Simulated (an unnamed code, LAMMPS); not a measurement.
# Settings and their price: poly(ethylene oxide) with Na+ TFSI- (capped chains of 6 units) at 300 K (220 atoms)

Density of this cell: 1.21 g/cm³. The cell holds 220 atoms: 58 C, 32 O, 120 H, 1 N, 2 S, 6 F and 1 Na. Its edges and angles: a = 12.860 Å, b = 12.860 Å, c = 12.860 Å, α = 90.0°, β = 90.0°, γ = 90.0°. 4 poly(ethylene oxide) chains of 6 units with methyl end groups, 1 Na+, 1 TFSI- placed at random, at 1.21 g/cm³; overlaps pushed apart, then 20 ps at 800 K with Joung-Cheatham ions (J. Phys. Chem. B 112, 9020 (2008)); MMFF94 bonds, angles, torsions, charges and radii (Halgren, J. Comput. Chem. 17, 490 (1996)) in harmonic and 12-6 forms; charges of ions scaled by 0.8. Snapshot after 30 ps at 300 K and fixed volume.

Geometry: as built.

Reference run: Kohn-Sham DFT, PBE+D4, PAW (set soft_2), plane waves (unnamed code), cutoff 420 eV, Γ point, fermi-dirac smearing of 0.025 eV.

* r.m.s. force component: 0.8821 eV/Å
* pressure: 1.151 GPa
* gap (highest filled to lowest empty level): 4.15 eV
* SCF cycles: 10
* time: 10 s on 8 threads of AMD EPYC 9R45, shared host

**Question.** The same geometry is run again with each of these changes. How far do the results move, and how long does each run take?
- support functions low
- r2SCAN+rVV10 (500 eV)
- cutoff 350 eV
- own harder PAW set (1050 eV)
- k-mesh 2×2×2
- functional revPBE+D4
- accuracy high
- functional PBE0+D4
- repeat of the reference

Differences are against the plane-wave reference (Kohn-Sham DFT, PBE+D4, PAW (set soft_2), plane waves), whose r.m.s. force component is 0.882 eV/Å. Energies are set beside the reference only for runs with its functional, potentials and electron count. The program adds a Pulay correction for the finite basis to its stress, so pressure follows the cutoff otherwise than in a code without one. Times are for 8 threads of AMD EPYC 9R45, shared host. The reference's time includes ELF and grids, which some other runs skip.

| run | Δ force, r.m.s. (meV/Å) | share of r.m.s. force (%) | Δ energy (meV/atom) | Δ pressure (GPa) | Δ gap (eV) | cycles | time | host memory (GiB) |
| --- | --- | --- | --- | --- | --- | --- | --- | --- |
| reference | - | - | - | - | - | 10 | 10 s | 3.4 |
| support functions low | 5.62 | 0.637 | -4.11 | -0.0282 | 0.0036 | 12 | 42 s | 4.1 |
| r2SCAN+rVV10 (500 eV) | 129 | 14.6 | - | -1.99 | 0.441 | 11 | 62 s | 8.3 |
| cutoff 350 eV | 25.9 | 2.93 | 29.0 | 0.150 | -0.0019 | 10 | 8 s | 2.7 |
| own harder PAW set (1050 eV) | 9.43 | 1.07 | - | 0.0309 | 0.0025 | 13 | 36 s | 12 |
| k-mesh 2×2×2 | 0.848 | 0.0961 | 0.145 | -3.0e-4 | -0.0122 | 10 | 72 s | 12 |
| functional revPBE+D4 | 74.2 | 8.42 | - | 0.460 | 0.211 | 11 | 9.9 s | 3.4 |
| accuracy high | 0.014 | 0.0015 | 0 | 0 | 0 | 12 | 11 s | 3.5 |
| functional PBE0+D4 | 253 | 28.7 | - | -3.06 | 2.33 | 18 | 2 min | 8.7 |
| repeat of the reference | 0 | 0 | 0 | 0 | 0 | 10 | 9.4 s | 3.4 |

Among the changes of functional, dispersion, potentials or spin set against this reference, functional PBE0+D4 moves the forces most, by 253 meV/Å r.m.s. (29 %). Among numerical settings the force difference runs from 0.014 meV/Å (accuracy high) to 26 meV/Å (cutoff 350 eV). At 220 atoms the run with support functions low takes roughly 4.2 times the time of plane waves (whose run also made extra analyses, so the like-for-like ratio is larger), in 12 SCF cycles against 10. Differences between support functions and plane waves include what basis error the plane-wave run still has. The gap changes by +2.33 eV with PBE0 (besides, the parameters of the dispersion term change with the functional). 

[Hosts, paths, dates, database ids (printed as entryN), source tags and the programs' standing remarks are cut or masked in the printed files.]

[The MMFF94 radii named for the starting cell were scaled by 0.96; in molecules described by MMFF94, hydrogen bound to N, O or S took a small fixed 12-6 site in their place.]
